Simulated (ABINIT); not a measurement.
Planning a run of ABINIT 10.8.3 on RbH (Fm-3m). The input:

```
acell 3*1.0 Angstrom
rprim 
  0.000000000000 3.018500000000 3.018500000000
  3.018500000000 0.000000000000 3.018500000000
  3.018500000000 3.018500000000 0.000000000000
ntypat 2
znucl 37 1
natom 2
typat 1 2
xred 
  0.000000000000 0.000000000000 0.000000000000
  0.500000000000 0.500000000000 0.500000000000
pp_dirpath "pseudos"
pseudos "Rb.upf, H.upf"
ecut 31
ngkpt 4 4 4
nshiftk 1
shiftk 0 0 0
kptopt 1
chksymbreak 0
irdden 1
istwfk *1
nband 137
prtvol 0
optdriver 6
gwr_task "HDIAGO"
paral_kgb 0
occopt 1
indata_prefix "in"
outdata_prefix "out"
tmpdata_prefix "tmp"
```

The database entry behind the starting cell differs from later determinations by our own check (0.1 to 0.3 % short, probably kX units), so it need not match the best structure at ambient conditions.

```sh
OMP_NUM_THREADS=1 mpirun -n 4 abinit run.abi > log
```

How long will it take on 4 MPI ranks of Arm Neoverse V2, shared host, and how much memory?

It took 42 s; on shared hardware allow 21 s to 85 s. Peak host memory was 2.3 GiB.

[Paths, hosts, dates, memory and timing lines, banners, echoed tables and standing remarks are left out of the program output.]

[Logs are printed without paths, hosts, clocks, repeated set-up lines and the standing remarks that a program may print on its own settings, such as how far it seeks lower states.]

[Runs of the session that timed out or met a known fault of the program may be left out.]

[Hosts, paths, dates, database ids (printed as entryN), source tags and the programs' standing remarks are cut or masked in the printed files.]

[G0W0 gaps are taken among the corrected bands and points alone; a level outside them can change the order at an edge.]

[Where the unnamed code stands beside ABINIT at settings called matched, ABINIT's density can come from a denser mesh and the files from another edition; pairs whose starting gaps differed by over 0.03 eV were left out, so agreement reads better than it is.]
